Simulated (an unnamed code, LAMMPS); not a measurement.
# Local environments in amorphous Hg30S30 (60 atoms)

Density of this cell: 7.35 g/cm³. The cell holds 60 atoms: 30 Hg and 30 S. Its edges and angles: a = 11.639 Å, b = 11.639 Å, c = 11.639 Å, α = 90.0°, β = 90.0°, γ = 90.0°. The starting structure: 60 atoms (30 Hg, 30 S) placed at random at 7.35 g/cm³, melted at 2500 K for 10 ps at fixed volume with the Stillinger-Weber II-VI potential (Zhou et al., Phys. Rev. B 88, 085309 (2013)). Quenched from 2500 K to 300 K at 5 K/ps and fixed volume, held 5 ps, then minimised at fixed cell.

Computed with the unnamed code: Kohn-Sham DFT, PBE, PAW (set soft_2, large core), plane waves; cutoff 420 eV, Γ point, gaussian smearing of 0.025 eV. Geometry: the last frame of 284 fs of DFT dynamics near 467 K.

The whole cell was solved; only parts of it are printed.

Local excerpt of 46 atoms (numbers count through the whole input) about Hg25, which has 1 bonded neighbour where the commonest count for Hg is 4; x, y, z are measured from there.

```tsv
atom	x	y	z	distance (Å)	bonds	Löwdin charge (e)	Fx	Fy	Fz (eV/Å)
Hg25	0.00	0.00	0.00	0.00	1	0.60	-0.50	-0.59	-1.07
S52	1.22	1.11	1.76	2.41	4	-0.86	0.12	0.25	0.91
Hg12	-0.66	-0.64	-2.68	2.83	2	0.84	0.16	0.21	0.60
Hg2	-2.43	-2.06	0.14	3.19	3	0.99	0.16	-0.25	0.15
S35	3.18	-0.47	-0.38	3.23	3	-0.89	-0.13	-0.74	0.07
S50	-0.67	3.22	-0.76	3.37	4	-0.90	-0.01	-0.26	0.52
Hg16	2.01	2.81	0.30	3.47	3	1.01	0.17	0.37	-0.31
Hg9	2.32	-2.85	-0.82	3.76	3	0.97	0.25	0.27	-0.15
S37	-3.83	0.05	0.20	3.83	4	-0.86	0.03	-0.10	-0.10
S47	0.06	-3.73	-1.43	3.99	3	-0.83	-0.07	-0.09	-0.24
S53	1.12	0.98	-3.73	4.02	3	-0.83	0.38	-0.46	-0.16
Hg6	-2.77	2.89	0.60	4.05	5	1.01	0.47	-0.28	-0.25
Hg26	-0.28	2.45	3.37	4.17	4	1.00	0.22	-0.48	0.02
Hg23	3.25	1.36	-2.53	4.33	4	1.05	-0.02	-0.20	0.23
S36	-1.79	-3.38	2.21	4.42	3	-0.80	-0.53	0.07	0.03
Hg20	-0.69	-1.97	3.90	4.42	4	1.01	-0.23	0.06	-0.44
Hg14	-0.14	3.00	-3.38	4.52	4	1.10	-0.29	0.25	-0.06
Hg30	-4.00	0.69	-2.27	4.65	3	0.85	-0.03	0.28	-0.12
Hg17	2.75	-0.34	3.74	4.65	5	1.06	0.02	-0.15	0.40
S43	0.01	0.16	4.77	4.77	4	-0.86	0.05	0.50	0.47
S48	-2.66	-0.56	-4.16	4.97	4	-0.86	0.06	0.42	0.17
S60	-2.92	2.07	3.52	5.02	4	-0.86	-0.96	-0.35	-0.05
S42	-3.57	-3.19	-1.99	5.18	3	-0.89	0.93	0.45	0.07
S58	3.90	3.40	-1.08	5.29	3	-0.79	-0.18	-0.24	-0.02
S59	2.25	-2.67	4.17	5.44	2	-0.45	-0.69	0.03	1.86
Hg27	5.43	-0.60	0.46	5.49	3	0.96	0.07	-0.15	0.23
Hg3	-4.35	0.04	3.46	5.56	2	0.89	0.22	0.42	-0.26
S46	1.82	-2.16	-5.05	5.79	2	-0.45	-0.27	-0.55	-2.24
Hg7	-1.07	5.76	-0.78	5.91	4	1.07	0.17	0.28	-0.25
S49	0.03	4.97	3.24	5.93	4	-0.41	-0.35	0.02	-0.12
S57	0.68	5.75	1.39	5.96	3	-0.38	-0.07	-0.26	0.34
Hg15	0.30	-4.46	-3.97	5.98	4	1.04	0.27	-0.03	0.18
Hg7	-1.07	-5.88	-0.78	6.03	4	1.07	0.17	0.28	-0.25
S38	-5.24	2.88	0.84	6.03	3	-0.70	0.03	-0.66	-0.86
S33	3.56	1.80	4.58	6.07	3	-0.80	0.42	0.33	-0.61
S57	0.68	-5.89	1.39	6.09	3	-0.38	-0.07	-0.26	0.34
Hg22	2.93	-5.12	1.54	6.10	3	1.03	-0.34	-0.29	0.27
Hg10	-4.07	3.78	-2.57	6.12	3	0.87	-0.02	-0.47	-0.24
S40	4.11	-3.85	-2.53	6.18	4	-0.94	-0.24	-0.31	0.37
S54	-2.27	3.58	-4.57	6.24	4	-0.89	0.04	0.04	-0.02
Hg27	-6.21	-0.60	0.46	6.25	3	0.96	0.07	-0.15	0.23
Hg4	-2.29	1.30	-5.79	6.36	4	1.05	0.21	-0.33	0.01
S34	5.35	0.15	-3.53	6.41	4	-0.90	-0.21	-0.67	0.17
Hg4	-2.29	1.30	5.85	6.41	4	1.05	0.21	-0.33	0.01
Hg13	5.19	2.59	2.79	6.44	3	0.98	-1.14	-0.29	1.40
Hg11	4.13	-2.09	-4.52	6.47	4	1.08	0.76	0.42	0.08
```

The column of bonds counts only the pairs Hg-S within 3.15 Å, S-S within 2.37 Å; other neighbours, such as metal atoms beside each other in a compound, aren't counted, and periodic images can show an atom twice.

The surroundings of S46, which bears the longest force, nearest first, numbered as they follow in the input and with coordinates relative to it.

```tsv
atom	x	y	z	distance (Å)	bonds	Löwdin charge (e)	Fx	Fy	Fz (eV/Å)
S46	0.00	0.00	0.00	0.00	2	-0.45	-0.27	-0.55	-2.24
Hg11	2.31	0.07	0.54	2.37	4	1.08	0.76	0.42	0.08
S59	0.43	-0.51	-2.41	2.50	2	-0.45	-0.69	0.03	1.86
Hg15	-1.52	-2.30	1.08	2.96	4	1.04	0.27	-0.03	0.18
S43	-1.81	2.32	-1.82	3.46	4	-0.86	0.05	0.50	0.47
S53	-0.70	3.14	1.32	3.48	3	-0.83	0.38	-0.46	-0.16
Hg17	0.93	1.82	-2.84	3.50	5	1.06	0.02	-0.15	0.40
Hg20	-2.51	0.19	-2.68	3.68	4	1.01	-0.23	0.06	-0.44
S32	-3.30	-1.64	-0.50	3.73	4	-0.91	0.09	-0.11	-0.29
Hg12	-2.48	1.52	2.38	3.76	2	0.84	0.16	0.21	0.60
S40	2.29	-1.69	2.52	3.81	4	-0.94	-0.24	-0.31	0.37
Hg9	0.50	-0.69	4.24	4.32	3	0.97	0.25	0.27	-0.15
S47	-1.76	-1.57	3.62	4.32	3	-0.83	-0.07	-0.09	-0.24
S55	4.15	-1.09	-0.92	4.39	4	-0.79	-0.17	0.09	0.94
S34	3.53	2.31	1.53	4.48	4	-0.90	-0.21	-0.67	0.17
Hg23	1.43	3.52	2.53	4.56	4	1.05	-0.02	-0.20	0.23
S44	-0.25	-4.61	0.98	4.72	4	-0.90	-0.20	0.54	-0.13
S33	1.74	3.96	-2.01	4.77	3	-0.80	0.42	0.33	-0.61
S48	-4.48	1.60	0.89	4.84	4	-0.86	0.06	0.42	0.17
S56	3.75	0.56	-3.34	5.06	4	-0.77	0.68	0.69	-0.87
Hg19	3.62	-3.49	-1.02	5.13	4	1.04	-0.07	-0.69	-0.35
S35	1.36	1.69	4.68	5.16	3	-0.89	-0.13	-0.74	0.07
Hg24	0.01	-5.01	-1.44	5.21	3	1.00	0.84	0.32	-0.19
Hg5	1.98	-4.10	2.54	5.22	4	1.07	-0.18	0.09	-0.23
Hg21	3.32	4.12	-0.05	5.29	3	1.06	-0.21	0.09	-0.35
```

The column of bonds counts only the pairs Hg-S within 3.15 Å, S-S within 2.37 Å; other neighbours, such as metal atoms beside each other in a compound, aren't counted, and periodic images can show an atom twice.

Local excerpt of 22 atoms (numbers count through the whole input) about S57, whose charge lies farthest from its element's mean; x, y, z are measured from there.

```tsv
atom	x	y	z	distance (Å)	bonds	Löwdin charge (e)	Fx	Fy	Fz (eV/Å)
S57	0.00	0.00	0.00	0.00	3	-0.38	-0.07	-0.26	0.34
S49	-0.65	-0.79	1.85	2.11	4	-0.41	-0.35	0.02	-0.12
Hg22	2.25	0.76	0.14	2.38	3	1.03	-0.34	-0.29	0.27
Hg7	-1.74	0.01	-2.17	2.79	4	1.07	0.17	0.28	-0.25
Hg16	1.33	-2.94	-1.10	3.41	3	1.01	0.17	0.37	-0.31
S50	-1.34	-2.54	-2.15	3.59	4	-0.90	-0.01	-0.26	0.52
S47	-0.62	2.16	-2.83	3.61	3	-0.83	-0.07	-0.09	-0.24
S36	-2.47	2.51	0.82	3.61	3	-0.80	-0.53	0.07	0.03
S31	3.11	-0.72	2.20	3.88	4	-0.99	0.02	0.02	0.75
Hg26	-0.96	-3.30	1.97	3.97	4	1.00	0.22	-0.48	0.02
Hg9	1.64	3.04	-2.21	4.10	3	0.97	0.25	0.27	-0.15
Hg24	1.15	-1.28	3.75	4.12	3	1.00	0.84	0.32	-0.19
S59	1.57	3.22	2.78	4.53	2	-0.45	-0.69	0.03	1.86
Hg6	-3.45	-2.86	-0.80	4.55	5	1.01	0.47	-0.28	-0.25
S52	0.54	-4.64	0.36	4.69	4	-0.86	0.12	0.25	0.91
Hg18	-2.43	-0.34	3.99	4.69	4	0.97	-0.58	0.25	-0.04
S58	3.22	-2.35	-2.47	4.69	3	-0.79	-0.18	-0.24	-0.02
S45	4.45	1.50	0.04	4.70	3	-0.78	0.90	0.59	-0.76
S39	-4.23	-0.34	-2.19	4.78	5	-0.93	-0.01	0.20	0.11
Hg20	-1.37	3.92	2.51	4.85	4	1.01	-0.23	0.06	-0.44
Hg5	3.13	-0.38	-3.91	5.02	4	1.07	-0.18	0.09	-0.23
Hg2	-3.10	3.83	-1.26	5.09	3	0.99	0.16	-0.25	0.15
```

The column of bonds counts only the pairs Hg-S within 3.15 Å, S-S within 2.37 Å; other neighbours, such as metal atoms beside each other in a compound, aren't counted, and periodic images can show an atom twice.

A closer look about S54, picked at random: 41 atoms, nearest first, numbered in the order of the input, with positions taken from that point.

```tsv
atom	x	y	z	distance (Å)	bonds	Löwdin charge (e)	Fx	Fy	Fz (eV/Å)
S54	0.00	0.00	0.00	0.00	4	-0.89	0.04	0.04	-0.02
Hg14	2.13	-0.58	1.19	2.51	4	1.10	-0.29	0.25	-0.06
Hg18	0.52	1.83	-1.68	2.54	4	0.97	-0.58	0.25	-0.04
Hg4	-0.02	-2.28	-1.22	2.59	4	1.05	0.21	-0.33	0.01
Hg10	-1.79	0.19	2.00	2.69	3	0.87	-0.02	-0.47	-0.24
S51	-3.78	0.63	0.28	3.84	4	-0.94	0.08	0.37	0.08
S60	-0.65	-1.51	-3.55	3.91	4	-0.86	-0.96	-0.35	-0.05
S44	3.84	1.28	0.50	4.08	4	-0.90	-0.20	0.54	-0.13
Hg30	-1.72	-2.90	2.30	4.08	3	0.85	-0.03	0.28	-0.12
S41	-1.75	1.75	-3.28	4.11	4	-0.90	0.10	0.73	0.32
S50	1.61	-0.37	3.81	4.15	4	-0.90	-0.01	-0.26	0.52
S48	-0.39	-4.14	0.41	4.18	4	-0.86	0.06	0.42	0.17
Hg26	1.99	-1.14	-3.70	4.35	4	1.00	0.22	-0.48	0.02
S53	3.39	-2.60	0.84	4.36	3	-0.83	0.38	-0.46	-0.16
S39	-1.28	1.83	3.77	4.38	5	-0.93	-0.01	0.20	0.11
S32	0.79	4.25	-0.99	4.44	4	-0.91	0.09	-0.11	-0.29
Hg15	2.57	3.60	0.60	4.46	4	1.04	0.27	-0.03	0.18
Hg7	1.21	2.18	3.79	4.53	4	1.07	0.17	0.28	-0.25
Hg21	-4.23	-1.63	-0.54	4.56	3	1.06	-0.21	0.09	-0.35
Hg24	4.10	0.89	-1.93	4.62	3	1.00	0.84	0.32	-0.19
S49	2.30	1.38	-3.83	4.67	4	-0.41	-0.35	0.02	-0.12
S43	2.28	-3.43	-2.30	4.72	4	-0.86	0.05	0.50	0.47
Hg19	-3.93	2.41	-1.50	4.85	4	1.04	-0.07	-0.69	-0.35
Hg12	1.61	-4.22	1.89	4.90	2	0.84	0.16	0.21	0.60
Hg6	-0.50	-0.69	5.17	5.24	5	1.01	0.47	-0.28	-0.25
Hg29	-1.50	5.17	0.12	5.39	4	1.09	-0.02	-0.36	-0.03
S34	-4.02	-3.44	1.04	5.39	4	-0.90	-0.21	-0.67	0.17
Hg3	-2.08	-3.54	-3.61	5.47	2	0.89	0.22	0.42	-0.26
S42	-1.30	4.87	2.58	5.66	3	-0.89	0.93	0.45	0.07
S47	2.33	4.33	3.14	5.83	3	-0.83	-0.07	-0.09	-0.24
Hg8	-1.91	4.39	-3.45	5.90	4	0.98	0.62	-0.25	-0.98
S55	-3.40	4.80	-1.41	6.05	4	-0.79	-0.17	0.09	0.94
Hg13	-4.18	-0.99	-4.28	6.06	3	0.98	-1.14	-0.29	1.40
S37	-1.55	-3.53	4.77	6.14	4	-0.86	0.03	-0.10	-0.10
Hg5	-5.56	1.79	2.06	6.20	4	1.07	-0.18	0.09	-0.23
S38	-2.97	-0.71	5.41	6.21	3	-0.70	0.03	-0.66	-0.86
Hg25	2.27	-3.58	4.57	6.24	1	0.60	-0.50	-0.59	-1.07
Hg23	5.52	-2.23	2.04	6.29	4	1.05	-0.02	-0.20	0.23
Hg28	-3.23	4.18	3.68	6.44	4	1.04	-0.82	-0.03	0.60
S58	-5.47	-0.18	3.49	6.49	3	-0.79	-0.18	-0.24	-0.02
Hg1	-2.74	1.62	-5.66	6.49	4	1.11	0.01	0.98	0.43
```

The column of bonds counts only the pairs Hg-S within 3.15 Å, S-S within 2.37 Å; other neighbours, such as metal atoms beside each other in a compound, aren't counted, and periodic images can show an atom twice.

Neighbours are counted within 3.15 Å (Hg-S), 2.37 Å (S-S), the cutoffs taken from the dynamics.

Length of the force by element and coordination:

```tsv
element	coordination	atoms	mean length of the force (eV/Å)	spread	least	most
Hg	all	30	0.622	0.355	0.280	1.83
Hg	1	1	1.32	0	1.32	1.32
Hg	2	2	0.600	0.0585	0.542	0.659
Hg	3	10	0.604	0.442	0.280	1.83
Hg	4	15	0.605	0.292	0.306	1.19
Hg	5	2	0.513	0.0876	0.425	0.601
S	all	30	0.745	0.495	0.0598	2.33
S	2	2	2.15	0.174	1.98	2.33
S	3	10	0.716	0.333	0.268	1.32
S	4	17	0.627	0.315	0.0598	1.30
S	5	1	0.223	0	0.223	0.223
```

Löwdin charges by element and coordination (they lack the spilled electrons, 0.096 e an atom on average):

```tsv
element	coordination	atoms	mean charge (e)	spread	least	most
Hg	all	30	0.994	0.101	0.601	1.11
Hg	1	1	0.601	0	0.601	0.601
Hg	2	2	0.867	0.0266	0.841	0.894
Hg	3	10	0.971	0.0628	0.848	1.06
Hg	4	15	1.05	0.0399	0.972	1.11
Hg	5	2	1.03	0.0275	1.01	1.06
S	all	30	-0.802	0.161	-0.992	-0.380
S	2	2	-0.451	1.0e-4	-0.451	-0.451
S	3	10	-0.769	0.14	-0.890	-0.380
S	4	17	-0.855	0.123	-0.992	-0.405
S	5	1	-0.934	0	-0.934	-0.934
```

The quench rate of 5 K/ps is many orders above laboratory rates, so the cell is likely richer in defects and strain than a real sample. The network of bonds at the start is that of the classical potential that made the cell, and needn't be the one that DFT or experiment would give. Only the Γ point is sampled, in a cell whose shortest periodic width is 12 Å. The Löwdin charges lack the electrons that the projection spills, 0.096 e an atom on average.

Measured cost: 25 s on 4 threads of Arm Neoverse V1, shared host (unnamed code, SCF and DOS, PBE, HgS, 60 atoms, k-mesh 1×1×1, cutoff 420 eV).

[Logs are printed without paths, hosts, clocks, repeated set-up lines and the standing remarks that a program may print on its own settings, such as how far it seeks lower states.]

[Hosts, paths, dates, database ids (printed as entryN), source tags and the programs' standing remarks are cut or masked in the printed files.]
